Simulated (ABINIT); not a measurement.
# Rhodium (Fm-3m): electron-phonon coupling, part 3 of 5

Wanted: the coupling constant λ of Rhodium (Fm-3m) at ambient pressure.

ABINIT 10.8.3; DFT LDA, scalar-relativistic, plane waves, PseudoDojo norm-conserving pseudopotentials.

So far. Step 3 (Relaxation): The volume changes by -3.0 % in this run and stands -3.0 % from the first cell. Step 4 (Ground state): The cell stands at -1.3 GPa: the relaxation ran with a smoothed and higher cutoff, and the difference is a stress of the finite basis. The relaxed cell has a = 3.757 Å (conventional setting).

The database entry behind the starting cell differs from later determinations by our own check (an axis about 0.2 % short against later determinations), so it need not match the best structure at ambient conditions.

### Step 7. Dispersion

anaddb transforms the dynamical matrices to force constants and back along the path; points of the mesh come back as solved, but for the sum rule and, in polar crystals, the LO-TO term at Γ; the rest is interpolation.

The input, anaddb.abi:

```
ddb_filepath "all_DDB"
output_file "anaddb.abo"
outdata_prefix "anaddb"
ifcflag 1
ngqpt 4 4 4
nqshft 1
q1shft 0.0 0.0 0.0
asr 1
chneut 0
dipdip 0
dipquad 0
quadquad 0
enunit 0
eivec 0
nph1l 62
qph1l 
    0.0 0.0 0.0 1.0
    0.05 0.0 0.05 1.0
    0.1 0.0 0.1 1.0
    0.15 0.0 0.15 1.0
    0.2 0.0 0.2 1.0
    0.25 0.0 0.25 1.0
    0.3 0.0 0.3 1.0
    0.35 0.0 0.35 1.0
    0.4 0.0 0.4 1.0
    0.45 0.0 0.45 1.0
    0.5 0.0 0.5 1.0
    0.5125 0.025 0.5125 1.0
    0.525 0.05 0.525 1.0
    0.5375 0.075 0.5375 1.0
    0.55 0.1 0.55 1.0
    0.5625 0.125 0.5625 1.0
    0.575 0.15 0.575 1.0
    0.5875 0.175 0.5875 1.0
    0.6 0.2 0.6 1.0
    0.6125 0.225 0.6125 1.0
    0.625 0.25 0.625 1.0
    0.375 0.375 0.75 1.0
    0.3375 0.3375 0.675 1.0
    0.3 0.3 0.6 1.0
    0.2625 0.2625 0.525 1.0
    0.225 0.225 0.45 1.0
    0.1875 0.1875 0.375 1.0
    0.15 0.15 0.3 1.0
    0.1125 0.1125 0.225 1.0
    0.075 0.075 0.15 1.0
    0.0375 0.0375 0.075 1.0
    0.0 0.0 0.0 1.0
    0.05 0.05 0.05 1.0
    0.1 0.1 0.1 1.0
    0.15 0.15 0.15 1.0
    0.2 0.2 0.2 1.0
    0.25 0.25 0.25 1.0
    0.3 0.3 0.3 1.0
    0.35 0.35 0.35 1.0
    0.4 0.4 0.4 1.0
    0.45 0.45 0.45 1.0
    0.5 0.5 0.5 1.0
    0.5 0.475 0.525 1.0
    0.5 0.45 0.55 1.0
    0.5 0.425 0.575 1.0
    0.5 0.4 0.6 1.0
    0.5 0.375 0.625 1.0
    0.5 0.35 0.65 1.0
    0.5 0.325 0.675 1.0
    0.5 0.3 0.7 1.0
    0.5 0.275 0.725 1.0
    0.5 0.25 0.75 1.0
    0.5 0.225 0.725 1.0
    0.5 0.2 0.7 1.0
    0.5 0.175 0.675 1.0
    0.5 0.15 0.65 1.0
    0.5 0.125 0.625 1.0
    0.5 0.1 0.6 1.0
    0.5 0.075 0.575 1.0
    0.5 0.05 0.55 1.0
    0.5 0.025 0.525 1.0
    0.5 0.0 0.5 1.0
```

The input, mrgddb.in:

```
all_DDB
merged
8
dfpt_gammao_DDB
dfpt_qo_DS1_DDB
dfpt_qo_DS2_DDB
dfpt_qo_DS3_DDB
dfpt_qo_DS4_DDB
dfpt_qo_DS5_DDB
dfpt_qo_DS6_DDB
dfpt_qo_DS7_DDB
```

The run is started by

```sh
> mrgddb < mrgddb.in > mrgddb.log
> OMP_NUM_THREADS=1 anaddb anaddb.abi > anaddb.log
```

Numbers of over 12 decimals in the logs are rounded to 6 here.

anaddb.abo, the main output file:

```text
[banners, grids, parts of the stress and lines that vanish by symmetry left out]
-outvars_anaddb: echo values of input variables ----------------------

 Flags :
[...]
Phonon wavevector (reduced coordinates) :  0.00000  0.00000  0.00000
 Phonon energies in Hartree :
[...]
Phonon frequencies in cm-1    :
-  0.000000E+00  0.000000E+00  0.000000E+00
[...]
Phonon wavevector (reduced coordinates) :  0.05000  0.00000  0.05000
 Phonon energies in Hartree :
[...]
Phonon frequencies in cm-1    :
-  3.155982E+01  3.155982E+01  5.563629E+01
[...]
Phonon wavevector (reduced coordinates) :  0.10000  0.00000  0.10000
 Phonon energies in Hartree :
[...]
Phonon frequencies in cm-1    :
-  6.260036E+01  6.260036E+01  1.080640E+02
[...]
Phonon wavevector (reduced coordinates) :  0.15000  0.00000  0.15000
 Phonon energies in Hartree :
[...]
Phonon frequencies in cm-1    :
-  9.228256E+01  9.228256E+01  1.542953E+02
[...]
Phonon wavevector (reduced coordinates) :  0.20000  0.00000  0.20000
 Phonon energies in Hartree :
[...]
Phonon frequencies in cm-1    :
-  1.194568E+02  1.194568E+02  1.918983E+02
  Phonon wavevector (reduced coordinates) :  0.25000  0.00000  0.25000
 Phonon energies in Hartree :
[...]
Phonon frequencies in cm-1    :
-  1.430012E+02  1.430012E+02  2.194376E+02
  Phonon wavevector (reduced coordinates) :  0.30000  0.00000  0.30000
 Phonon energies in Hartree :
[...]
Phonon frequencies in cm-1    :
-  1.621964E+02  1.621964E+02  2.368630E+02
  Phonon wavevector (reduced coordinates) :  0.35000  0.00000  0.35000
 Phonon energies in Hartree :
[...]
Phonon frequencies in cm-1    :
-  1.768489E+02  1.768489E+02  2.456344E+02
  Phonon wavevector (reduced coordinates) :  0.40000  0.00000  0.40000
 Phonon energies in Hartree :
[...]
Phonon frequencies in cm-1    :
-  1.871101E+02  1.871101E+02  2.484243E+02
  Phonon wavevector (reduced coordinates) :  0.45000  0.00000  0.45000
 Phonon energies in Hartree :
[...]
Phonon frequencies in cm-1    :
-  1.931924E+02  1.931924E+02  2.483701E+02
  Phonon wavevector (reduced coordinates) :  0.50000  0.00000  0.50000
 Phonon energies in Hartree :
[...]
Phonon frequencies in cm-1    :
-  1.952109E+02  1.952109E+02  2.480230E+02
  Phonon wavevector (reduced coordinates) :  0.51250  0.02500  0.51250
 Phonon energies in Hartree :
[...]
Phonon frequencies in cm-1    :
-  1.950749E+02  1.954197E+02  2.477867E+02
  Phonon wavevector (reduced coordinates) :  0.52500  0.05000  0.52500
 Phonon energies in Hartree :
[...]
Phonon frequencies in cm-1    :
-  1.946687E+02  1.960426E+02  2.470816E+02
  Phonon wavevector (reduced coordinates) :  0.53750  0.07500  0.53750
 Phonon energies in Hartree :
[...]
Phonon frequencies in cm-1    :
-  1.939973E+02  1.970694E+02  2.459200E+02
[...]
Phonon wavevector (reduced coordinates) :  0.50000  0.17500  0.67500
 Phonon energies in Hartree :
[...]
Phonon frequencies in cm-1    :
-  1.960243E+02  2.043781E+02  2.289270E+02
  Phonon wavevector (reduced coordinates) :  0.50000  0.15000  0.65000
 Phonon energies in Hartree :
[...]
Phonon frequencies in cm-1    :
-  1.958083E+02  2.016266E+02  2.332875E+02
  Phonon wavevector (reduced coordinates) :  0.50000  0.12500  0.62500
 Phonon energies in Hartree :
[...]
Phonon frequencies in cm-1    :
-  1.956051E+02  1.994228E+02  2.373424E+02
  Phonon wavevector (reduced coordinates) :  0.50000  0.10000  0.60000
 Phonon energies in Hartree :
[...]
Phonon frequencies in cm-1    :
-  1.954403E+02  1.977499E+02  2.409366E+02
  Phonon wavevector (reduced coordinates) :  0.50000  0.07500  0.57500
 Phonon energies in Hartree :
[...]
Phonon frequencies in cm-1    :
-  1.953246E+02  1.965589E+02  2.439208E+02
  Phonon wavevector (reduced coordinates) :  0.50000  0.05000  0.55000
 Phonon energies in Hartree :
[...]
Phonon frequencies in cm-1    :
-  1.952550E+02  1.957814E+02  2.461613E+02
  Phonon wavevector (reduced coordinates) :  0.50000  0.02500  0.52500
 Phonon energies in Hartree :
[...]
Phonon frequencies in cm-1    :
-  1.952208E+02  1.953489E+02  2.475516E+02
  Phonon wavevector (reduced coordinates) :  0.50000  0.00000  0.50000
 Phonon energies in Hartree :
[...]
Phonon frequencies in cm-1    :
-  1.952109E+02  1.952109E+02  2.480230E+02
-
```

It took 0.59 s on 1 thread of Arm Neoverse V2, shared host.

Numbers from this step:

```
lowest frequency on the path : 0 cm⁻¹
```

Anaddb. Phonon branches along the path, in cm⁻¹:

| point | branch 1 | branch 2 | branch 3 |
| --- | --- | --- | --- |
| Γ | 0 | 0 | 0 |
| halfway | 143 | 143 | 219 |
| X | 195 | 195 | 248 |
| halfway | 192 | 200 | 242 |
| U | 183 | 214 | 227 |
| jump to K | 183 | 214 | 227 |
| halfway | 121 | 148 | 225 |
| Γ | 0 | 0 | 0 |
| halfway | 105 | 105 | 210 |
| L | 147 | 147 | 257 |
| halfway | 168 | 188 | 240 |
| W | 196 | 216 | 216 |
| halfway | 196 | 199 | 237 |
| X | 195 | 195 | 248 |

The phonon branches as a text plot (rows in cm⁻¹):

```
    252 |         *****                        ******           *
    241 |       **     **    ***              *      **       **
    230 |                ** *   *            *         **   **
    220 |      *           *                             ***
    209 |               ***                 *           *  **
    198 |           ****    *    *                     * ********
    188 |    **   **   ****  **                       *
    177 |        *         *               *         * **
    166 |       *           *  *  **                ***
    155 |   *                **                    **
    145 |      *                *         *    ****
    134 |                      *              *
    123 |    **                 **  *        *
    113 |  *
    102 |                        *       *  *
     91 |   *                     **       *
     80 |                         **
     70 |                           *     *
     59 | **                         *
     48 |                           *   **
     38 |                            *
     27 | *                          *  *
     16 |
      5 |*                            **
         Γ           X  U|K            Γ         L        W     X
```

All branches are real along the path.

### Step 8. Density of states

Sums over the zone need many more wavevectors than were solved, so the interpolation is sampled on a dense mesh.

The input, anaddb.abi:

```
ddb_filepath "all_DDB"
output_file "anaddb.abo"
outdata_prefix "anaddb"
ifcflag 1
ngqpt 4 4 4
nqshft 1
q1shft 0.0 0.0 0.0
asr 1
chneut 0
dipdip 0
dipquad 0
quadquad 0
prtdos 2
ng2qpt 21 21 21
dosdeltae 4.5563e-06
ntemper 11
temperinc 100.0
tempermin 0.0
```

The run is started by

```sh
> OMP_NUM_THREADS=1 anaddb anaddb.abi > anaddb.log
```

anaddb.abo, the main output file:

```text
[banners, grids, parts of the stress and lines that vanish by symmetry left out]
-outvars_anaddb: echo values of input variables ----------------------

 Flags :
     ifcflag         1
 Miscellaneous information :
         asr         1
      chneut         0
 Interatomic Force Constants Inputs :
      dipdip         0
     dipquad         0
    quadquad         0
      ifcana         0
      ifcout         0
 Description of grid 1 :
        brav         1
       ngqpt         4         4         4
      nqshft         1
      q1shft
                     0.00000000E+00  0.00000000E+00  0.00000000E+00
 Phonon DOS information :
   dosdeltae  4.55630000E-06
    dossmear  4.55633525E-06
 Description of grid 2 (Fourier interp. or BZ sampling):
      ng2qpt        21        21        21
      ngrids         4
      q2shft         0.00000000E+00  0.00000000E+00  0.00000000E+00

================================================================================

 read the DDB information and perform some checks

  ==== Info on the Cryst% object ====
 Real(R)+Recip(G) space primitive vectors, cartesian coordinates (Bohr,Bohr^-1):
 R(1)=  0.0000000  3.5498112  3.5498112  G(1)= -0.1408526  0.1408526  0.1408526
 R(2)=  3.5498112  0.0000000  3.5498112  G(2)=  0.1408526 -0.1408526  0.1408526
 R(3)=  3.5498112  3.5498112  0.0000000  G(3)=  0.1408526  0.1408526 -0.1408526
 Unit cell volume ucvol=  8.9463473E+01 bohr^3
 Angles (23,13,12)=  6.00000000E+01  6.00000000E+01  6.00000000E+01 degrees
 Time-reversal symmetry is present
 Reduced atomic positions [iatom, xred, symbol]:
    1)    0.0000000  0.0000000  0.0000000  Rh

 DDB file with 8 blocks has been read.

================================================================================

 Calculation of the interatomic forces

       Homogeneous q point set in the B.Z.
 Grid q points  :       64
  1)   0.00000000E+00  0.00000000E+00  0.00000000E+00
  2)   2.50000000E-01  0.00000000E+00  0.00000000E+00
  3)   5.00000000E-01  0.00000000E+00  0.00000000E+00
  4)  -2.50000000E-01  0.00000000E+00  0.00000000E+00
  5)   0.00000000E+00  2.50000000E-01  0.00000000E+00
  6)   2.50000000E-01  2.50000000E-01  0.00000000E+00
  7)   5.00000000E-01  2.50000000E-01  0.00000000E+00
  8)  -2.50000000E-01  2.50000000E-01  0.00000000E+00
  9)   0.00000000E+00  5.00000000E-01  0.00000000E+00
 10)   2.50000000E-01  5.00000000E-01  0.00000000E+00
 11)   5.00000000E-01  5.00000000E-01  0.00000000E+00
 12)  -2.50000000E-01  5.00000000E-01  0.00000000E+00
 13)   0.00000000E+00 -2.50000000E-01  0.00000000E+00
 14)   2.50000000E-01 -2.50000000E-01  0.00000000E+00
[...]
58)   2.50000000E-01  5.00000000E-01 -2.50000000E-01
 59)   5.00000000E-01  5.00000000E-01 -2.50000000E-01
 60)  -2.50000000E-01  5.00000000E-01 -2.50000000E-01
 61)   0.00000000E+00 -2.50000000E-01 -2.50000000E-01
 62)   2.50000000E-01 -2.50000000E-01 -2.50000000E-01
 63)   5.00000000E-01 -2.50000000E-01 -2.50000000E-01
 64)  -2.50000000E-01 -2.50000000E-01 -2.50000000E-01

 The interatomic forces have been obtained

================================================================================

 Calculation of phonon density of states

 Average speed of sound partial sums:     0.1820184726E-02 (at units)
-                                   =           3.9820 [km/s]

 Debye frequency from partial sums:     0.1586294718E-02 (Ha)
-                                 =     0.1043731785E+02 (THz)
-Debye temperature from partial sums:     0.5009122540E+03 (K)

 Average speed of sound:     0.1948274012E-02 (at units)
-                      =           4.2622 [km/s]

 Debye frequency from DOS:     0.1697924794E-02 (Ha)
-                        =     0.1117180846E+02 (THz)
-Debye temperature from DOS:     0.5361622438E+03 (K)

-
```

Run time: 0.76 s. Hardware: 1 thread.

Numbers from this step:

| Item | Value |
| --- | --- |
| share of modes beyond 3i cm⁻¹ on the dense interpolated mesh | 0 |
| zero-point energy per atom | 34.56 meV |
| heat capacity at 300 K | 23.29 J/(mol atoms K) |
| vibrational entropy at 300 K | 29.50 J/(mol atoms K) |

The phonon density of states has structure finer than the step of the table below, so its rows give means over 10 cm⁻¹, whole bins alone (the curve runs from -30 to 286 cm⁻¹). Peaks (cm⁻¹: height): 192.0: 0.0310, 240.0: 0.0548.

Tetrahedra. Table of phonon density of states by wavenumber; means over each step:

```csv
wavenumber (cm⁻¹),phonon density of states (1/cm⁻¹/cell)
0,0
10,1.3e-5
20,5.5e-5
30,2.2e-4
40,4.0e-4
50,7.2e-4
60,0.00105
70,0.00154
80,0.00210
90,0.00286
100,0.00380
110,0.00503
120,0.00675
130,0.00918
140,0.0133
150,0.0212
160,0.0243
170,0.0263
180,0.0284
190,0.0297
200,0.0199
210,0.0135
220,0.00705
230,0.0227
240,0.0451
250,0.0142
260,8.3e-4
270,0
```

Harmonic thermodynamic functions per atom, summed over the density of states scaled to three modes an atom; melting is ignored. Thermodynamic functions:

```csv
T (K),F_vib (meV/atom),S (J/mol-atom/K),C_V (J/mol-atom/K)
0,34.56,0,0
50,34.4,1.381,4.34
100,32.16,7.695,14.26
200,17.27,20.39,21.42
300,-8.83,29.5,23.29
400,-43.09,36.31,23.99
500,-83.61,41.7,24.33
600,-129.2,46.15,24.51
700,-179.1,49.94,24.63
800,-232.6,53.24,24.7
900,-289.3,56.15,24.75
1000,-348.8,58.76,24.79
```

At 300 K the heat capacity has reached 93 % of the Dulong-Petit value.

### Step 9. Levels on a dense mesh

The coupling is a sum over pairs of states at the Fermi level and needs a much denser mesh than the density does.

The input, nscf.abi:

```
# bands on a dense mesh
iscf -2
getden_filepath "gso_DEN"
tolwfr 1.0d-16
nbdbuf 2
prtwf 1

# basis, mesh and filling
ecut 40.0
ngkpt 24 24 24
nshiftk 1
shiftk 0.0 0.0 0.0
istwfk *1
occopt 7
tsmear 0.01
nband 15
nstep 100
diemac 1000000.0
prtebands 0
prtgsr 0

# cell and atoms
acell 5.020191108 5.020191108 5.020191108
rprim 
    0.0 0.7071067812 0.7071067812
    0.7071067812 0.0 0.7071067812
    0.7071067812 0.7071067812 0.0
ntypat 1
znucl 45
natom 1
typat 1
xred 
    0.0 0.0 0.0
pp_dirpath "./pseudo"
pseudos "Rh.upf"
```

The run is started by

```sh
> OMP_NUM_THREADS=1 mpirun -n 8 abinit nscf.abi > nscf.log
```

nscf.abo, the main output file:

```text
[banners, grids, parts of the stress and lines that vanish by symmetry left out]
- input  file    -> nscf.abi
- output file    -> nscf.abo
- root for input  files -> nscfi
[...]
Symmetries : space group Fm -3 m (#225); Bravais cF (face-center cubic)
[...]
mpw =        1106          nfft =       27000          nkpt =         413
[...]
== DATASET  1 ==================================================================
[...]
cutoff_energies: {ecut:  40.0, pawecutdg:  -1.0, }
[...]
-outvars: echo values of variables after computation
            acell      5.0201911080E+00  5.0201911080E+00  5.0201911080E+00 Bohr
================================================================================
```

Wall time 18 s (8 MPI ranks).

(Part 3 of 5 ends here.)

[Host names and launcher messages were left out of these logs when they were recorded.]

[Logs are printed without paths, hosts, clocks, repeated set-up lines and the standing remarks that a program may print on its own settings, such as how far it seeks lower states.]

[Hosts, paths, dates, database ids (printed as entryN), source tags and the programs' standing remarks are cut or masked in the printed files.]
